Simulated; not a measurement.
**MgO (Fm-3m):V_Mg-V_O, thermodynamic levels from a 54-atom cell**

Charge states of V_Mg-V_O in MgO (Fm-3m), set against the band edges. Model: a cell of 54 host atoms with 1 Mg and 1 O taken out.

Program: an electronic-structure code. Level of theory: place-levels on r2SCAN runs: charge-transition levels and formation energies with image-charge correction and potential alignment at the atomic sites. Results are calculated unless marked as measured.

**What experiment says.**

For MgO, rocksalt (bulk crystal), “Electronic structure of alkaline earth and post-transition metal oxides” (2009, arxiv:0908.1581) quotes earlier work: band gap (literature experimental gap) 7.83 eV [Literature value based on experiment; other listed experimental values range from 7.7 to …].

## Step 1: The structure

The cell holds 52 atoms: 26 Mg and 26 O. Cell: a = 8.919 Å, b = 8.919 Å, c = 8.919 Å, α = 60.0°, β = 60.0°, γ = 60.0°. It derives from MgO (space group Fm-3m). Nearest the centre at fractional (0.583, 0.583, 0.417): O31 at 2.35 Å, O43 at 2.35 Å, Mg34 at 2.35 Å, Mg32 at 2.35 Å, Mg46 at 2.35 Å, Mg44 at 2.35 Å, O33 at 2.35 Å, O45 at 2.35 Å.

Known beforehand: the electronic dielectric constant, 3.23, and the static one, 10.09, from a response run on this crystal (DFPT, PBEsol) at that run's own cell.

The cell's shortest repeat is 8.9 Å.

## Step 2: What was run first

A transition level is the Fermi level at which two charge states cost the same, so each charge needs its own total energy, at its own relaxed structure.

Random displacements of about 0.05 Å break the site symmetry at the start, so that the relaxation can reach a distorted minimum if there is one. Forces are taken at one point at (¼, ¼, ¼). The cell holds 1 electron more than the neutral one, with a uniform background that keeps it neutral on the whole. The electron count is odd, so at least one spin is unpaired; this run locks the moment at 1 μB.

The sampling was tested on the host first: at the k-points planned (1x1x1 shifted 0.25 0.25 0.25) its energy lies 0.020 eV an atom from the dense-mesh value, under the bound of 0.02 eV set for this test; that bounds the host's error, not the defect's.

One state's input; the others differ in charge, spin, start and seed, and in occupations where the table says so.

qm1_M1.relax/input.yaml reads:

```yaml
crystal:
  lattice:
    - [0.0, 6.30659265, 6.30659265]
    - [6.30659265, 0.0, 6.30659265]
    - [6.30659265, 6.30659265, 0.0]
  atoms:
    - { symbol: Mg, position: [0.0, 0.0, 0.0] }
    - { symbol: O, position: [0.16666667, 0.16666667, 0.16666667] }
[... 6 atom lines left out ...]
    - { symbol: Mg, position: [0.0, 0.33333333, 0.33333333] }
[... 6 atom lines left out ...]
    - { symbol: O, position: [0.16666667, 0.83333333, 0.5] }
[... 4 atom lines left out ...]
    - { symbol: Mg, position: [0.33333333, 0.0, 0.33333333] }
    - { symbol: O, position: [0.5, 0.16666667, 0.5] }
[... 1 atom line left out ...]
    - { symbol: O, position: [0.5, 0.16666667, 0.83333333] }
[... 1 atom line left out ...]
    - { symbol: O, position: [0.5, 0.5, 0.16666667] }
[... 1 atom line left out ...]
    - { symbol: Mg, position: [0.33333333, 0.33333333, 0.66666667] }
    - { symbol: O, position: [0.5, 0.5, 0.83333333] }
[... 1 atom line left out ...]
    - { symbol: O, position: [0.5, 0.83333333, 0.16666667] }
    - { symbol: Mg, position: [0.33333333, 0.66666667, 0.33333333] }
    - { symbol: O, position: [0.5, 0.83333333, 0.5] }
    - { symbol: Mg, position: [0.33333333, 0.66666667, 0.66666667] }
[... 4 atom lines left out ...]
    - { symbol: O, position: [0.83333333, 0.16666667, 0.5] }
[... 3 atom lines left out ...]
    - { symbol: O, position: [0.83333333, 0.5, 0.16666667] }
    - { symbol: Mg, position: [0.66666667, 0.33333333, 0.33333333] }
    - { symbol: O, position: [0.83333333, 0.5, 0.5] }
    - { symbol: Mg, position: [0.66666667, 0.33333333, 0.66666667] }
[... 1 atom line left out ...]
    - { symbol: Mg, position: [0.66666667, 0.66666667, 0.0] }
    - { symbol: O, position: [0.83333333, 0.83333333, 0.16666667] }
[... 1 atom line left out ...]
    - { symbol: Mg, position: [0.66666667, 0.66666667, 0.66666667] }
    - { symbol: O, position: [0.83333333, 0.83333333, 0.83333333] }
  host:
    repeats: [3, 3, 3]
    atoms:
      - { symbol: Mg, position: [0.0, 0.0, 0.0] }
      - { symbol: O, position: [0.5, 0.5, 0.5] }
total_charge: -1
basis:
  ecutwfc: 500
  xc_grid: 2
hamiltonian:
  xc: r2scan
kpoints:
  mp_grid: { grid: [1, 1, 1], shift: [0.25, 0.25, 0.25] }
magnetization:
  spin_polarized: true
  initial_magnetization: 1
  spin_locking: { lock_magnetization: hard }
scf:
  occupations: { method: fixed }
  max_iter: 80
output:
  forces: true
  charged_corrections:
    epsilon: 3.23
    static_epsilon: 10.09
    defect_position: [0.583333, 0.583333, 0.416667]
relax:
  f_tol: 0.02
  max_steps: 80
  random_displacement: { amplitude: 0.05, seed: 3367 }
checkpoint:
  write: "../qm1_M1.relax.run"
  compress: false
  write_wavefunctions: true
  write_every: 100000
```

Launch:

```console
dft run input.yaml --threads 4 --pin off --max-ram 7536MiB --backend cpu --events-out ev --progress --plain --runs-dir out
```

The relaxed structure is kept and the sampling changed to a 2×2×2 shifted mesh.

The run of this state that the levels use, under r2SCAN:

qm1_M1.point/input.yaml reads:

```yaml
crystal:
  checkpoint: "../qm1_M1.relax.run"
  host: checkpoint
total_charge: -1
basis:
  ecutwfc: 500
  xc_grid: 2
hamiltonian:
  xc: r2scan
kpoints:
  mp_grid: { grid: [2, 2, 2], shift: [0.5, 0.5, 0.5] }
magnetization:
  spin_polarized: true
  initial_magnetization: 1
  spin_locking: { lock_magnetization: hard }
scf:
  occupations: { method: fermi_dirac, width: 0.01 }
  max_iter: 80
output:
  forces: true
  eigenvalues: true
  charged_corrections:
    epsilon: 3.23
    static_epsilon: 10.09
    defect_position: [0.583333, 0.583333, 0.416667]
  eigenstates: { localisation: true }
  populations: true
  efg: {}
  band_densities: [{ bands: [v1, v1] }, { bands: [c1, c1] }]
  write_density: true
  write_potential: true
  volumetric_format: npy
checkpoint:
  read: "../qm1_M1.relax.run"
  write: "../qm1_M1.point.run"
  compress: false
  write_wavefunctions: false
  write_every: 100000
```

Relaxations under r2SCAN at one point at (¼, ¼, ¼); times on 4 threads of Arm Neoverse V2, shared host:

| charge | moment (μB) | occupations | outcome | steps | largest displacement against the far atoms (Å) | time |
| --- | --- | --- | --- | --- | --- | --- |
| −1 | 1 | fixed | converged | 4 | 0.13 | 1.7 min |
| 0 | 0 | fixed | converged | 5 | 0.19 | 48 s |
| 0 | 2 | fixed | converged | 6 | 0.13 | 4.4 min |
| +1 | 1 | fixed | converged | 7 | 0.19 | 4.4 min |

Single points under r2SCAN at a 2×2×2 shifted mesh; times on 4 threads of Arm Neoverse V2, shared host:

| charge | moment (μB) | occupations | outcome | time |
| --- | --- | --- | --- | --- |
| −1 | 1 | fermi-dirac | converged | 2.1 min |
| 0 | 0 | fermi-dirac | converged | 48 s |
| 0 | 2 | fermi-dirac | converged | 4.1 min |
| +1 | 1 | fermi-dirac | converged | 2.9 min |

Distances (Å) from the ideal centre to the nearest atoms after relaxation with r2SCAN:

| charge | moment (μB) | 1. | 2. | 3. | 4. | 5. | 6. |
| --- | --- | --- | --- | --- | --- | --- | --- |
| −1 | 1 | Mg 2.40 | Mg 2.40 | Mg 2.41 | Mg 2.41 | O 2.45 | O 2.46 |
| 0 | 0 | O 2.45 | O 2.45 | O 2.46 | O 2.46 | Mg 2.49 | Mg 2.50 |
| 0 | 2 | Mg 2.39 | Mg 2.40 | Mg 2.40 | Mg 2.41 | O 2.45 | O 2.45 |
| +1 | 1 | O 2.45 | O 2.45 | O 2.45 | O 2.46 | Mg 2.49 | Mg 2.49 |

## Step 3: Placing the levels, r2SCAN

A charged cell interacts with its images and the background, and its potential has another zero than the host's. place-levels removes the first by a point-charge model, screened by the static dielectric constant since the ions have relaxed around the charge, and the second by comparing potentials at atoms far from the defect.

The host is a run of the defect-free crystal in the same cutoffs, grids and k-points, so that basis and sampling errors cancel in part in the differences. The host is run in a cell of 2 atoms on a matching mesh. Its band edges are searched through the zone by a band path, so the gap is smaller than, or equal to, that on the mesh. Chemical potentials are energies per atom of Mg (hcp) and O (O2 molecule), run with the same functional and cutoff.

levels.point.yaml reads:

```yaml
host:
  run: host.point.run
states: [qm1_M1.point.run, q0.point.run, q0_M2.point.run, qp1_M1.point.run]
geometry_from:
  qm1_M1.point.run: qm1_M1.relax.run
  q0.point.run: q0.relax.run
  q0_M2.point.run: q0_M2.relax.run
  qp1_M1.point.run: qp1_M1.relax.run
chemical_potentials:
  Mg:
    energy: -1926.408907
    dataset: "<sha256 of the dataset>"
  O:
    energy: -565.983079
    dataset: "<sha256 of the dataset>"
epsilon: 3.23
static_epsilon: 10.09
vertical:
  - { from: qm1_M1.point.run, to: qm1_M1.point_neutral.run }
  - { from: qp1_M1.point.run, to: qp1_M1.point_neutral.run }
```

Launch:

```console
dft place-levels levels.point.yaml -- --threads 4 --pin off --max-ram 7536MiB
```

Numbers of over 12 decimals in the logs are rounded to 6 here.

The program printed:

```text
[... repeated set-up lines and file paths are left out, and long positions are rounded to six places ...]
(+1/0) 0.011 eV beneath the valence edge (-0.043 eV without the band-filling correction), in the valence band
(0/-1) 3.032 eV above the valence edge, 2.652 eV under the conduction edge
formation energy of charge +1: +10.162 eV with the Fermi level at the valence edge
formation energy of charge 0: +10.151 eV with the Fermi level at the valence edge
formation energy of charge -1: +13.184 eV with the Fermi level at the valence edge
vertical -1 to 0: no energy, since no alignment is typed
  the change from vertical[0].from (qm1_M1.point.run) to vertical[0].to (qm1_M1.point_neutral.run): by its potential at epsilon 3.23 it stands at 0.478 0.479 0.521, with an rms radius of about 1.0 Å (0.6 0.6 0.6 Å across the planes of the cell's vectors); [...]
vertical +1 to 0: no energy, since no alignment is typed
  the change from vertical[1].from (qp1_M1.point.run) to vertical[1].to (qp1_M1.point_neutral.run): by its potential at epsilon 3.23 it stands at 0.821 0.819 0.217, with an rms radius of about 2.6 Å (1.4 1.4 1.7 Å across the planes of the cell's vectors); [...]
  edges by r2scan, gap 5.684 eV; the host is sampled to repeats of 17.84 Å
  the defect's cells are sampled to repeats of 17.84 Å, like sampling
  charge +1: -64960.2438 eV with its correction of -0.321 eV, at epsilon 10.09, aligned at sites: -0.5799 eV, mean over 10 atomic sites at or beyond 4.46 Å from the defect at [0.5833, 0.5833, 0.4167], with +0.000000 for the charge's moments and without [...]
  states[3] (qp1_M1.point.run): levels filled in part (TS 0.004 eV): its energy is of no whole electron's
  charge 0: +0.000 eV for its dipole among its images, +5.335 omitted
  charge -1: -64941.6828 eV with its correction of +0.757 eV, at epsilon 10.09, aligned at sites: -0.4980 eV, mean over 10 atomic sites at or beyond 4.46 Å from the defect at [0.5833, 0.5833, 0.4167], with +0.000000 for the charge's moments and without [...]
  charge 0: states[2] (q0_M2.point.run) stands 2.665 eV higher, with a moment of 2.00 μB against 0.00
  states[2] (q0_M2.point.run): levels filled in part (TS 0.005 eV): its energy is of no whole electron's
  of states[3] (qp1_M1.point.run): it parts from the run at its places by a charge that spreads by about 1.7 Å along one vector (1.3 Å or more is wide), by its potential at epsilon 3.23, taken for that of held ions (one typed too small widens it), where the [...]
  of states[1] (q0.point.run): its alignment with the host at atomic sites is doubtful: the cell is too small to show whether the defect's potential has decayed: take a larger one; [...]
  of states[0] (qm1_M1.point.run): its alignment with the host at atomic sites is doubtful: the cell is too small to show whether the defect's potential has decayed: take a larger one; [...]
  of states[2] (q0_M2.point.run): its alignment with the host at atomic sites is doubtful: the cell is too small to show whether the defect's potential has decayed: take a larger one; [...]
  of vertical[0].from (qm1_M1.point.run): stability_check_not_made
  vertical[1].from (qp1_M1.point.run): levels filled in part (TS 0.004 eV): its energy is of no whole electron's
  of vertical[1].from (qp1_M1.point.run): stability_check_not_made; [...]
```

Elapsed: 0.33 s, on 4 threads of Arm Neoverse V2, shared host.

Under r2SCAN the gap is 5.68 eV, (+1/0) -0.01 (outside the gap) (with band filling), (0/−1) 3.03 eV.

Levels between the charges placed, in eV above the valence top:

|  | gap (eV) | (+1/0) | (0/−1) |
| --- | --- | --- | --- |
| r2SCAN | 5.68 | -0.01 | 3.03 |

Corrections by state:

| charge | moment (μB) | image terms and alignment (eV) | band filling (eV) | ε used | over the lowest of its charge, as the program ranks them, band filling apart (eV) |
| --- | --- | --- | --- | --- | --- |
| +1 | 1.0 | -0.321 | -0.032 | 10.09 | 0.000 |
| 0 | 0.0 | 0.000 | - | - | 0.000 |
| −1 | 1.0 | 0.757 | - | 10.09 | 0.000 |
| 0 | 2.0 | 0.000 | - | - | 2.665 |

The charged structures listed were also run neutral, and place-levels reads from each pair, by the potential or the spins, how wide the charge is by which they differ; that can be the carrier of either run.

| charge | rms radius (Å) | spread where it is widest against the cell (Å) | wide from (Å) | reading |
| --- | --- | --- | --- | --- |
| +1 | 2.6 | 1.71 | 1.26 | wide |
| −1 | 1.0 | 0.59 | 1.26 | narrow |

The neutral runs of these pairs need not share the spin of the lowest neutral state, and very wide values only mean spread over the cell.

From the program's caveats on the states, each cut to its opening words:

- charge +1 (1 μB): it parts from the run at its places by a charge that spreads by about 1.7 Å along one vector (1.3 Å or more is wide), by its potential at epsilon 3.23, taken [...]
- charge +1 (1 μB): a band-filling correction moves a carrier to the host's band edge, which changes its energy by -0.032 eV
- charge +1 (1 μB), 0, −1 (1 μB), 0 (2 μB): its alignment with the host at atomic sites is doubtful: the cell is too small to show whether the defect's potential has decayed: take a larger one
- charge +1 (1 μB): the host's ions (past the first shell or, of a walk that freed a part, those that it held) aren't shown at rest: they stand up to 0.151 Å off their sites, 0.98 [...]
- charge +1 (1 μB): the far atoms show a dipole or second moment of the defect's charge, for which the correction takes or leaves out 2.586 eV: further moments aren't read, and [...]
- charge +1 (1 μB), −1 (1 μB), 0 (2 μB): flagged: stability check not made
- charge 0: the far atoms show a dipole or second moment of the defect's charge, for which the correction takes or leaves out 5.335 eV: further moments aren't read, and [...]
- charge −1 (1 μB): the far atoms show a dipole or second moment of the defect's charge, for which the correction takes or leaves out 2.848 eV: further moments aren't read, and [...]
- charge 0 (2 μB): the far atoms show a dipole or second moment of the defect's charge, for which the correction takes or leaves out 1.138 eV: further moments aren't read, and [...]
- charge 0 (2 μB): its moments are held at its close (magnetization.spin_locking), by a field of 1.210 eV a Bohr magneton, and its energy and levels are of the state that this [...]

Chemical potentials of the elements' reference phases, run alike. Formation energy by charge state (elemental references; gap 5.68 eV):

| charge | at valence top (eV) | at conduction bottom (eV) | correction included (eV) |
| --- | --- | --- | --- |
| +1 | 10.16 | 15.85 | -0.35 |
| 0 | 10.15 | 10.15 | 0.00 |
| −1 | 13.18 | 7.50 | 0.76 |

| Fermi level (eV) | lowest formation energy (eV) |
| --- | --- |
| 0.00 | 10.15 |
| 0.52 | 10.15 |
| 1.03 | 10.15 |
| 1.55 | 10.15 |
| 2.07 | 10.15 |
| 2.58 | 10.15 |
| 3.10 | 10.08 |
| 3.62 | 9.56 |
| 4.14 | 9.05 |
| 4.65 | 8.53 |
| 5.17 | 8.02 |
| 5.68 | 7.50 |

(Continued in part 2 of 2.)

[Logs are printed without paths, hosts, clocks, repeated set-up lines and the standing remarks that a program may print on its own settings, such as how far it seeks lower states.]

[Hosts, paths, dates, database ids (printed as entryN), source tags and the programs' standing remarks are cut or masked in the printed files.]

[Where a table of states has a column of steps, it counts the stored structures, which are thinned; the runs took as many ionic steps or more.]

[A defect's name tells the site on which it was built; relaxed atoms can leave that site.]

[For some hosts the program warned that the k-mesh of the response run may be too coarse for force constants and the static dielectric constant; such warnings are not shown here.]
